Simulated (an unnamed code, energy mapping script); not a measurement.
# EuGe3Pt: exchange couplings from total energies

Wanted: the magnetic order of EuGe3Pt, its couplings and an estimate of its ordering temperature, by PBE+U (3.96 eV).

Main program and level: unnamed code; PBE with U = 3.96 eV on Eu f, ortho-atomic projectors; plane waves, U on orthogonalised atomic orbitals unless named otherwise, collinear spin, no spin–orbit coupling.

### Step 1. Starting point

It takes space group I4mm (No. 107, tetragonal). The conventional cell has a = 4.463 Å, b = 4.463 Å, c = 10.062 Å, α = 90.00°, β = 90.00°, γ = 90.00°. Eu has 12 Ge at 3.30 to 3.41 Å and 5 Pt at 3.49 to 3.55 Å nearest. Ge has 1 Pt at 2.45 Å and 4 Ge at 2.68 Å and 4 Eu at 3.30 Å nearest. Nearest to Ge lie 2 Pt at 2.49 Å and 6 Ge at 2.68 to 3.16 Å and 4 Eu at 3.31 to 3.41 Å. Nearest to Pt lie 5 Ge at 2.45 to 2.49 Å and 5 Eu at 3.49 to 3.55 Å. Farther neighbours are not listed.

Structure file:

```cif
data_structure
_symmetry_space_group_name_H-M 'I4mm'
_symmetry_Int_Tables_number 107
_cell_length_a 4.4633
_cell_length_b 4.4633
_cell_length_c 10.0625
_cell_angle_alpha 90.000
_cell_angle_beta 90.000
_cell_angle_gamma 90.000
_cell_volume 200.46
loop_
_atom_site_label
_atom_site_type_symbol
_atom_site_symmetry_multiplicity
_atom_site_Wyckoff_symbol
_atom_site_fract_x
_atom_site_fract_y
_atom_site_fract_z
_atom_site_occupancy
Eu1 Eu 2 a 0.00000 0.00000 0.00000 1
Ge1 Ge 2 a 0.00000 0.00000 0.40450 1
Ge2 Ge 4 b 0.00000 0.50000 0.25688 1
Pt1 Pt 2 a 0.50000 0.50000 0.14751 1
```

A Hubbard U penalises fractional filling of the shell. It raises the cost of virtual hops to the neighbours, so couplings that rest on such hops usually weaken.

### Step 2. One set of occupation matrices for all orders

A corrected shell can settle in several orbital fillings. One parallel run, with an occupation width a fifth wider than the orders use, therefore is to supply the occupation matrices. All orders start from them.

Contents of input.yaml:

```yaml
crystal:
  lattice:
    - [-2.23165, 2.23165, 5.03125]
    - [2.23165, -2.23165, 5.03125]
    - [2.23165, 2.23165, -5.03125]
  atoms:
    - { symbol: Eu, position: [0.0, 0.0, 0.0], spin: 7.0 }
    - { symbol: Ge, position: [0.4045, 0.4045, 0.0] }
    - { symbol: Ge, position: [0.75688, 0.25688, 0.5] }
    - { symbol: Ge, position: [0.25688, 0.75688, 0.5] }
    - { symbol: Pt, position: [0.64751, 0.64751, 0.0] }
magnetization:
  spin_polarized: true
kpoints:
  mp_grid: { grid: [9, 9, 9] }
hamiltonian:
  xc: pbe
  hubbard:
    sites: [{ species: Eu, l: f, u_eff: 3.96 }]
    projectors: ortho-atomic
scf:
  occupations: { method: fermi_dirac, width: 0.12 }
output:
  eigenvalues: true
```

Run with:

```
$ dft run input.yaml --threads 4 --pin off --max-ram 8192MiB --backend cpu --events-out ev --progress --plain --runs-dir out
```

Numbers of over 12 decimals in the logs are rounded to 6 here.

What it wrote:

```text
Engine: dft, aarch64-unknown-linux-gnu
Pseudopotentials: kind: paw
Pseudopotential: Eu, paw, valence charge 17, recommended cutoff 420 eV (normal), Eu.paw
Pseudopotential: Ge, paw, valence charge 14, recommended cutoff 420 eV (normal), Ge.paw
Pseudopotential: Pt, paw, valence charge 18, recommended cutoff 420 eV (normal), Pt.paw
Functional definition: PBE
  parameter kappa = 0.804
  parameter beta = 0.066725
  exchange = pbe_x(kappa = kappa, mu = beta*pi^2/3)
  correlation = pbe_c(beta = beta)
Crystal: 5 atoms, lattice volume = 100.228 Å³
Basis set: ecut = 420 eV, 1977 PW (Γ)
Bands: 52, of which v1, the nominal top of the filled ones, is band 39 counted from 1 (38 counted from 0)
Symmetry: 8 space group operations
Space group: I4mm (ITA 107), of the structure as read, at distance tolerance 4.6e-5 Å
Magnetic group: BNS 107.227 (UNI 887), of the structure as read, at distance tolerance 4.6e-5 Å
k-points: 75 of 729 (time reversal used)
Non-local potential: Eu, projectors of the file, l = 0: 3, l = 1: 2, l = 2: 2, l = 3: 3
Non-local potential: Ge, projectors of the file, l = 0: 2, l = 1: 2, l = 2: 3, l = 3: 1
Non-local potential: Pt, projectors of the file, l = 0: 3, l = 1: 2, l = 2: 2, l = 3: 1
PAW form: soft (Blöchl's): semilocal exchange-correlation on the pseudo side does not see the compensation charge
PAW one-centre angular grid: Eu, 590 points (default); XC on 64 Gauss nodes
PAW one-centre angular grid: Ge, 590 points (default); XC on 64 Gauss nodes
PAW one-centre angular grid: Pt, 590 points (default); XC on 64 Gauss nodes
Initial density: superposition of atomic densities (chi_scale 0.1, normalization cell, long waves kept (reshape's long-wave potential 0.01 eV rms))
Initial wavefunctions: pseudopotential atomic-orbital guess
Functional: x = pbe(κ = 0.804, μ = 0.219515), c = pbe(β = 0.066725)
SCF iter   1: F=—  HF=-34178.655257 eV  |F-HF|=—  |Δ(HF+E_count)|=         —  Δρ=6.19e-2 (↑6.19e-2 ↓5.47e-2)  dr2=2.04e1  dr2_m=4.64e-1  M=6.848 μB ∫|m|=7.025 μB  β_m=0.30  ethr=3.10e-3  ⟨swp⟩=6.2  Hψ=26987  notcnv=0  defer=21
preconditioner: auto → Kerker (q_TF=auto, 2.611 Å⁻¹)  [metal: Δε(μ)=0.015 eV  Ē_g=18.668 eV  σ=0.120 eV  W_gap=0.03  n_scr=32 (ndim 8)  ℏωp=30.4 eV  f_vac=0.000  D(μ)=1.76/eV (n_scr^D=10)]
spin=Collinear: Kerker preconditioning applied to the charge; magnetization (m = ρ↑ − ρ↓) channel mixes plain (no charge-response kernel on spin).
SCF iter   2: F=—  HF=-34176.692467 eV  |F-HF|=—  |Δ(HF+E_count)|=    1.96e0  Δρ=3.80e-2 (↑3.80e-2 ↓2.43e-2)  dr2=3.70e0  dr2_m=3.03e-1  M=6.960 μB ∫|m|=7.125 μB  β_m=0.41  ethr=3.10e-3  ⟨swp⟩=2.6  Hψ=16564  notcnv=0
[...]
SCF iter   4: F=—  HF=-34177.464075 eV  |F-HF|=—  |Δ(HF+E_count)|=   1.53e-5  Δρ=4.65e-5 (↑4.42e-5 ↓4.65e-5)  dr2=3.16e-5  dr2_m=4.05e-8  M=6.938 μB ∫|m|=7.126 μB  β_m=0.67  ethr=2.14e-8  ⟨swp⟩=2.0  Hψ=12993  notcnv=0
SCF iter   5: F=—  HF=-34177.464063 eV  |F-HF|=—  |Δ(HF+E_count)|=   1.16e-5  Δρ=3.04e-5 (↑3.04e-5 ↓1.56e-5)  dr2=2.18e-6  dr2_m=1.91e-7  M=6.938 μB ∫|m|=7.126 μB  β_m=0.81  ethr=2.14e-8  ⟨swp⟩=2.0  Hψ=13011  notcnv=0
SCF iter   6: F=—  HF=-34177.464064 eV  |F-HF|=—  |Δ(HF+E_count)|=   9.68e-7  Δρ=1.93e-5 (↑1.93e-5 ↓8.30e-6)  dr2=5.70e-7  dr2_m=5.63e-8  M=6.938 μB ∫|m|=7.126 μB  β_m=0.91  ethr=2.83e-9  ⟨swp⟩=2.0  Hψ=9382  notcnv=0
SCF iter   7: F=—  HF=-34177.464065 eV  |F-HF|=—  |Δ(HF+E_count)|=   6.05e-7  Δρ=4.05e-6 (↑4.05e-6 ↓1.83e-6)  dr2=3.44e-8  dr2_m=2.83e-9  M=6.938 μB ∫|m|=7.126 μB  β_m=0.95  ethr=7.40e-10  ⟨swp⟩=2.0  Hψ=12967  notcnv=0
SCF iter   8: F=-34177.464065 eV  HF=-34177.464065 eV  |F-HF|=4.31e-9  |Δ(HF+E_count)|=   1.51e-8  Δρ=1.64e-6 (↑1.64e-6 ↓6.82e-7)  dr2=6.13e-9  dr2_m=5.14e-10  M=6.938 μB ∫|m|=7.126 μB  ethr=4.46e-11  ⟨swp⟩=2.4  Hψ=25089  notcnv=0
SCF 1 converged in 8 iterations: F = -34177.464065 eV  dr2 = 6.13e-9
[...]
SCF converged after 19 iterations (11 of them in the search for the orbital order of the open f shells)
Magnetization: 6.9378 μB (41.9689 up, 35.0311 down)
Absolute magnetization: 7.1253 μB (∫|ρ↑−ρ↓|, with the PAW one-centre terms)
Spin contamination: 0.1295 ħ² per cell (⟨S²⟩ above its minimum at these occupations)
Per-site moments (μB) at R_I (Å): [(6.887704, 1.360874), (-0.011187, 1.008681), (-0.014392, 1.026407), (-0.014392, 1.026407), (-0.018704, 1.008681)]
Free energy (F): -34177.464065 eV
Harris-Foulkes:  -34177.464065 eV  (|F-HF|=4.31e-9)
Internal energy: -34177.383610 eV  (E = F + TS)
E sigma→0 (E₀):  -34177.423837 eV
Entropy (-TS):   -0.080455 eV (-16.091 meV/atom)
Fermi energy:    13.765004 eV
--- Per-component energies (eV) ---
  E_band       = -507.297349
  E_kinetic    = 1326.500740
  E_local      = -10370.263052  (includes V_loc(G=0)·N_el)
  E_nonlocal   = 1929.192453
  E_hartree    = 4385.970538
  E_xc         = -668.938650
  E_vxc        = -703.898286  (∫ρ·V_xc dr)
  E_hubbard    = 0.201934  (on-site DFT+U / exact-exchange correction)
  E_vhub       = -13.306421  (the Hubbard potential's part of the band-sum identity)
  E_paw        = -21901.145386  (= ΣΔE_a)
  E_vpaw       = -1447.468863  (= ΣTr[D̂ρ^β])
  E_aug_tail   = 0.001136  (compensation charges beyond the density's cutoff)
  E_ewald      = -8878.903322
  E_smearing   = -0.080455  (= −TS)
  E_closure    = 0.000000  (closes the sum)
  Σ components = -34177.464065   (vs F -34177.464065, Δ=0.00e0)
--- Band table (eV; the first three rows and the last of 150) ---
  k-point 0 ↑: bands = [... 35 lower, 12.4576, 12.5838, 12.5838, 12.6485, 12.6604, 12.6703, 14.2748, 14.2748, ... 9 higher]
  k-point 1 ↑: bands = [... 35 lower, 12.4406, 12.5779, 12.5844, 12.6607, 12.6899, 12.7281, 13.2451, 13.4401, ... 9 higher]
  k-point 2 ↑: bands = [... 35 lower, 12.5513, 12.5652, 12.5860, 12.6376, 12.6632, 12.7181, 12.7657, 13.8400, ... 9 higher]
  k-point 74 ↓: bands = [... 35 lower, 15.7134, 15.7149, 15.9712, 16.3916, 16.4017, 16.5244, 17.7192, 17.7490, ... 9 higher]
Occupation matrices written to <dir>
```

Run time: 68 s. Hardware: 4 threads of Arm Neoverse V1, shared host; peak memory 1 GiB; 4.4 min of CPU time.

Read from the output:

```yaml
final_state: ferromagnetic
electrons_in_the_corrected_shells: 6.924 e
largest_moment: 6.888 μB
```

### Step 3. Run 1 (parallel; cell A, 10 atoms)

Each cell gets its own parallel run on the same mesh, so that most of the mesh error cancels in the differences.

Contents of input.yaml:

```yaml
crystal:
  lattice:
    - [2.23165, -2.23165, -5.03125]
    - [2.23165, -2.23165, 5.03125]
    - [-4.4633, -4.4633, 0.0]
  atoms:
    - { symbol: Eu, position: [0.5, 0.5, 0.5], spin: 7.0 }
    - { symbol: Eu, position: [0.0, 0.0, 0.0], spin: 7.0 }
    - { symbol: Ge, position: [0.0955, 0.9045, 0.5] }
    - { symbol: Ge, position: [0.5955, 0.4045, 0.0] }
    - { symbol: Ge, position: [0.99312, 0.50688, 0.25] }
    - { symbol: Ge, position: [0.49312, 0.00688, 0.75] }
    - { symbol: Ge, position: [0.49312, 0.00688, 0.25] }
    - { symbol: Ge, position: [0.99312, 0.50688, 0.75] }
    - { symbol: Pt, position: [0.85249, 0.14751, 0.5] }
    - { symbol: Pt, position: [0.35249, 0.64751, 0.0] }
magnetization:
  spin_polarized: true
kpoints:
  mp_grid: { grid: [5, 5, 5] }
hamiltonian:
  xc: pbe
  hubbard:
    sites:
      - { species: Eu, l: f, u_eff: 3.96 }
      - { site: 0, l: f, u_eff: 3.96, starting_ns: [{ spin: up, occupation_matrix: eu1_major }, { spin: down, occupation_matrix: eu1_minor }] }
      - { site: 1, l: f, u_eff: 3.96, starting_ns: [{ spin: up, occupation_matrix: eu1_major }, { spin: down, occupation_matrix: eu1_minor }] }
    projectors: ortho-atomic
    occupation_matrices:
      eu1_major:
        matrix:
          - [0.988, 0.0, 0.0, 0.0, 0.0, 0.0, 0.0]
          - [0.0, 0.989, 0.0, 0.0, 0.0, -0.004, 0.0]
          - [0.0, 0.0, 0.989, 0.0, 0.0, 0.0, 0.004]
          - [0.0, 0.0, 0.0, 0.99, 0.0, 0.0, 0.0]
          - [0.0, 0.0, 0.0, 0.0, 0.98, 0.0, 0.0]
          - [0.0, -0.004, 0.0, 0.0, 0.0, 0.988, 0.0]
          - [0.0, 0.0, 0.004, 0.0, 0.0, 0.0, 0.988]
      eu1_minor:
        matrix:
          - [0.002, 0.0, 0.0, 0.0, 0.0, 0.0, 0.0]
          - [0.0, 0.001, 0.0, 0.0, 0.0, 0.0, 0.0]
          - [0.0, 0.0, 0.001, 0.0, 0.0, 0.0, 0.0]
          - [0.0, 0.0, 0.0, 0.003, 0.0, 0.0, 0.0]
          - [0.0, 0.0, 0.0, 0.0, 0.002, 0.0, 0.0]
          - [0.0, 0.0, 0.0, 0.0, 0.0, 0.002, 0.0]
          - [0.0, 0.0, 0.0, 0.0, 0.0, 0.0, 0.002]
scf:
  occupations: { method: fermi_dirac, width: 0.1 }
output:
  eigenvalues: true
```

What it wrote:

```text
[...]
Crystal: 10 atoms, lattice volume = 200.456 Å³
Basis set: ecut = 420 eV, 3927 PW (Γ)
Bands: 101, of which v1, the nominal top of the filled ones, is band 77 counted from 1 (76 counted from 0)
Symmetry: 8 space group operations
[...]
k-points: 27 of 125 (time reversal used)
[...]
Starting moments: Σ|m| = 14 μB on 2 of 10 sites
[...]
SCF iter   1: F=—  HF=-68352.923822 eV  |F-HF|=—  |Δ(HF+E_count)|=         —  Δρ=2.08e-1 (↑2.08e-1 ↓1.57e-1)  dr2=1.71e1  dr2_m=5.93e1  M=14.425 μB ∫|m|=15.047 μB  β_m=1.00  ethr=3.10e-3  ⟨swp⟩=6.0  Hψ=18357  notcnv=0  defer=6
[...]
SCF iter   5: F=—  HF=-68352.198065 eV  |F-HF|=—  |Δ(HF+E_count)|=    3.83e0  Δρ=2.59e-3 (↑2.26e-3 ↓2.59e-3)  dr2=9.38e-3  dr2_m=7.63e-3  M=13.896 μB ∫|m|=14.272 μB  β_m=0.30  ethr=8.70e-5  ⟨swp⟩=2.5  Hψ=9809  notcnv=0  defer=516
[...]
spin-set hold released at iteration 5 (site moments contracting): the magnetisation degrees of freedom join the quasi-Newton model from the next iteration; the mixer history was flushed
SCF iter   6: F=—  HF=-68353.517074 eV  |F-HF|=—  |Δ(HF+E_count)|=    1.32e0  Δρ=3.04e-3 (↑2.69e-3 ↓3.04e-3)  dr2=6.18e-3  dr2_m=1.31e-2  M=13.888 μB ∫|m|=14.260 μB  β_m=0.62  ethr=6.09e-6  ⟨swp⟩=2.5  Hψ=11056  notcnv=0  defer=516
[...]
SCF iter  14: F=-68354.914895 eV  HF=-68354.914895 eV  |F-HF|=2.70e-8  |Δ(HF+E_count)|=   2.40e-9  Δρ=1.74e-6 (↑1.74e-6 ↓1.70e-6)  dr2=3.49e-8  dr2_m=1.10e-9  M=13.883 μB ∫|m|=14.252 μB  ethr=6.49e-11  ⟨swp⟩=11.0  Hψ=25226  notcnv=0
SCF 1 converged in 14 iterations: F = -68354.914895 eV  dr2 = 3.49e-8
[...]
SCF converged after 14 iterations
Magnetization: 13.8825 μB (83.9413 up, 70.0587 down)
Absolute magnetization: 14.2510 μB (∫|ρ↑−ρ↓|, with the PAW one-centre terms)
[...]
Per-site moments (μB) at R_I (Å): [(6.888673, 1.360874), (6.888673, 1.360874), (-0.011010, 1.008681), (-0.011010, 1.008681), (-0.013632, 1.026407), (-0.013632, 1.026407), (-0.013632, 1.026407), (-0.013632, 1.026407), (-0.019507, 1.008681), (-0.019507, 1.008681)]
Free energy (F): -68354.914895 eV
[...]
Internal energy: -68354.807534 eV  (E = F + TS)
E sigma→0 (E₀):  -68354.861215 eV
Entropy (-TS):   -0.107361 eV (-10.736 meV/atom)
Fermi energy:    13.755713 eV
[...]
--- Specified on-site occupations, and those of the state reported ---
  electrons in the specified blocks: 13.8500 specified, 13.8509 found
  site 0 (l=f) ↑: largest change of an orbital's occupation 0.0007; electrons 6.9120 specified, 6.9117 found; spectral distance 0.0007
[...]
site 0 (l=f) ↓: largest change of an orbital's occupation 0.0007; electrons 0.0130 specified, 0.0138 found; spectral distance 0.0006
[...]
--- Band table (eV; the first three rows and the last of 54) ---
  k-point 0 ↑: bands = [... 73 lower, 12.5880, 12.5883, 12.6034, 12.6127, 12.6322, 12.6507, 12.6550, 12.6621, ... 20 higher]
  k-point 1 ↑: bands = [... 73 lower, 12.5835, 12.5884, 12.6040, 12.6229, 12.6260, 12.6523, 12.6654, 12.6850, ... 20 higher]
  k-point 2 ↑: bands = [... 73 lower, 12.5837, 12.5907, 12.5955, 12.6106, 12.6611, 12.6639, 12.6639, 12.6680, ... 20 higher]
  k-point 26 ↓: bands = [... 73 lower, 15.4728, 16.2723, 16.4752, 16.8017, 16.8547, 17.3116, 17.6180, 18.1822, ... 20 higher]
Occupation matrices written to <dir>
```

The job ended after 57 s (4 threads; peak memory 1.4 GiB).

Spin moment in the sphere by atom:

| atom | spin moment in the sphere (μB) |
| --- | --- |
| Eu1 | 6.89 |
| Eu2 | 6.89 |
| Ge3 | -0.01 |
| Ge4 | -0.01 |
| Ge5 | -0.01 |
| Ge6 | -0.01 |
| Ge7 | -0.01 |
| Ge8 | -0.01 |
| Pt9 | -0.02 |
| Pt10 | -0.02 |

The run ends ferromagnetic.

### Step 4. Run 2 (compensated +−; cell A, 10 atoms)

This order reverses 4 of the 4 neighbours at 4.46 Å, 4 of the 8 neighbours at 5.94 Å and 0 of the 4 neighbours at 6.31 Å, counted for an average magnetic atom.

Edit input.yaml of step 3 so:

```diff
@@ -7,3 +7,3 @@
     - { symbol: Eu, position: [0.5, 0.5, 0.5], spin: 7.0 }
-    - { symbol: Eu, position: [0.0, 0.0, 0.0], spin: 7.0 }
+    - { symbol: Eu, position: [0.0, 0.0, 0.0], spin: -7.0 }
     - { symbol: Ge, position: [0.0955, 0.9045, 0.5] }
@@ -26,3 +26,3 @@
       - { site: 0, l: f, u_eff: 3.96, starting_ns: [{ spin: up, occupation_matrix: eu1_major }, { spin: down, occupation_matrix: eu1_minor }] }
-      - { site: 1, l: f, u_eff: 3.96, starting_ns: [{ spin: up, occupation_matrix: eu1_major }, { spin: down, occupation_matrix: eu1_minor }] }
+      - { site: 1, l: f, u_eff: 3.96, starting_ns: [{ spin: up, occupation_matrix: eu1_minor }, { spin: down, occupation_matrix: eu1_major }] }
     projectors: ortho-atomic
```

What it wrote:

```text
[...]
Crystal: 10 atoms, lattice volume = 200.456 Å³
Basis set: ecut = 420 eV, 3927 PW (Γ)
Bands: 101, of which v1, the nominal top of the filled ones, is band 77 counted from 1 (76 counted from 0)
Symmetry: 4 space group operations
[...]
k-points: 27 of 125 (time reversal used)
[...]
Starting moments: Σ|m| = 14 μB on 2 of 10 sites
Starting magnetic order: antiferromagnet; a translation exchanges its spin sublattices: spin-degenerate at every k-point
[...]
the translation (0.5, 0.5, 0.5) carries every atom to within crystal.symmetry.tolerance of an atom of its element with the starting moment reversed, but both spin channels are solved: the dense FFT box has an odd point count along it
SCF iter   1: F=—  HF=-68353.024788 eV  |F-HF|=—  |Δ(HF+E_count)|=         —  Δρ=1.84e-1 (↑1.84e-1 ↓1.84e-1)  dr2=1.72e1  dr2_m=5.93e1  M=-0.000 μB ∫|m|=14.984 μB  β_m=1.00  ethr=3.10e-3  ⟨swp⟩=5.6  Hψ=18451  notcnv=0  defer=98
[...]
SCF iter  15: F=-68354.915510 eV  HF=-68354.915510 eV  |F-HF|=4.66e-8  |Δ(HF+E_count)|=   3.11e-9  Δρ=2.99e-6 (↑1.98e-6 ↓2.99e-6)  dr2=3.37e-8  dr2_m=5.51e-9  M=-0.000 μB ∫|m|=14.221 μB  ethr=6.49e-11  ⟨swp⟩=13.1  Hψ=24593  notcnv=0
SCF 1 converged in 15 iterations: F = -68354.915510 eV  dr2 = 3.37e-8
[...]
SCF converged after 15 iterations
Magnetization: -0.0000 μB (77.0000 up, 77.0000 down)
Absolute magnetization: 14.2237 μB (∫|ρ↑−ρ↓|, with the PAW one-centre terms)
[...]
Per-site moments (μB) at R_I (Å): [(6.894995, 1.360874), (-6.895004, 1.360874), (0.00147953, 1.008681), (-0.0014797, 1.008681), (-4.642397762381956e-8, 1.026407), (-4.6423977788926985e-8, 1.026407), (-4.64239781755026e-8, 1.026407), (-4.6423977809035594e-8, 1.026407), (-0.0043819, 1.008681), (0.00438248, 1.008681)]
Free energy (F): -68354.915510 eV
[...]
Internal energy: -68354.807608 eV  (E = F + TS)
E sigma→0 (E₀):  -68354.861559 eV
Entropy (-TS):   -0.107902 eV (-10.790 meV/atom)
Fermi energy:    13.760058 eV
[...]
--- Specified on-site occupations, and those of the state reported ---
  electrons in the specified blocks: 13.8500 specified, 13.8507 found
[...]
--- Band table (eV; the first three rows and the last of 54) ---
  k-point 0 ↑: bands = [... 73 lower, 12.6356, 12.6455, 12.6732, 14.1858, 14.1877, 14.6837, 14.8487, 15.9908, ... 20 higher]
  k-point 1 ↑: bands = [... 73 lower, 12.6501, 12.6681, 12.6887, 13.2826, 13.4769, 15.0803, 15.7161, 16.0059, ... 20 higher]
  k-point 2 ↑: bands = [... 73 lower, 12.6415, 12.6665, 12.7254, 12.7508, 13.5124, 15.0870, 15.3944, 15.6715, ... 20 higher]
  k-point 26 ↓: bands = [... 73 lower, 12.8828, 13.2043, 13.2910, 13.5667, 14.1302, 14.9952, 14.9985, 15.3356, ... 20 higher]
Occupation matrices written to <dir>
```

Elapsed: 56 s, on 4 threads; peak memory 1.4 GiB; 3.7 min of CPU time.

Spin moment in the sphere by atom:

| atom | spin moment in the sphere (μB) |
| --- | --- |
| Eu1 | 6.89 |
| Eu2 | -6.89 |
| Ge3 | 0.00 |
| Ge4 | 0.00 |
| Ge5 | 0.00 |
| Ge6 | 0.00 |
| Ge7 | 0.00 |
| Ge8 | 0.00 |
| Pt9 | 0.00 |
| Pt10 | 0.00 |

The run ends antiferromagnetic, 0.17 meV a magnetic atom below the parallel order of its cell (energies taken at zero occupation width, not the printed F).

[end of part 1 of 3]

[Logs and program files are shortened in this print: banners, set-up blocks, solver, clock and traceback lines can be left out without a mark of their own.]

[Logs are printed without paths, hosts, clocks, repeated set-up lines and the standing remarks that a program may print on its own settings, such as how far it seeks lower states.]

[Hosts, paths, dates, database ids (printed as entryN), source tags and the programs' standing remarks are cut or masked in the printed files.]

[Where a cell is said to come from a database of computed structures, the database is the Materials Project.]
